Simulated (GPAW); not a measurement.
# Calculated records

### GaN: optical spectrum from first principles

It takes space group F-43m (No. 216, cubic). Conventional cell: a = 4.507 Å, b = 4.507 Å, c = 4.507 Å, α = 90.00°, β = 90.00°, γ = 90.00°. Ga has 4 N at 1.95 Å nearest. N has 4 Ga at 1.95 Å nearest. Farther neighbours and most contacts between anions are not listed.

```xyz
2
Lattice="0.0000 2.2535 2.2535 2.2535 0.0000 2.2535 2.2535 2.2535 0.0000" Properties=species:S:1:pos:R:3 pbc="T T T"
Ga    0.0000    0.0000    0.0000
N     1.1268    1.1268    1.1268
```

```
method                                                                                           : DFT, RPBE, plane-wave PAW (GPAW data sets), scalar-relativistic, RPA, optical limit (and 2 further levels or steps)
program                                                                                          : GPAW 26.7.0
settings of one run                                                                              : response mesh 16×16×16, line width 0.1 eV, local field cutoff 50 eV, cutoff 400 eV, RPA kernel
cost                                                                                             : 3 runs, 20 s in all on 1 thread of Intel Xeon Platinum 8375C at 2.90GHz (Ice Lake), shared host (the runs of this entry)
notes                                                                                            : Excitons and phonon-assisted transitions are missing; RPBE gaps are as a rule too small, which pulls the onset down and ε∞ up. Distinct maxima of Im ε, read by a parabola through the highest points, lie at 5.84 eV (6.5), 6.52 eV (8.4), 7.33 eV (8.5) and 9.21 eV (5.9).
electronic dielectric constant ε∞, mean over x, y and z (by symmetry where fewer were run) (RPA) : 6.09
main peak of Im epsilon, first axis                                                              : 7.33 eV
```

At this level (RPBE, RPA) GaN has ε∞ = 6.09 and n = 2.51 at 1550 nm, and Im ε peaks at 7.3 eV. On the mesh the gap is 1.50 eV and the least direct gap 1.50 eV.

[Machine, clock and banner lines and Python warnings are left out of the logs.]

[Logs are printed without paths, hosts, clocks, repeated set-up lines and the standing remarks that a program may print on its own settings, such as how far it seeks lower states.]

[Hosts, paths, dates, database ids (printed as entryN), source tags and the programs' standing remarks are cut or masked in the printed files.]
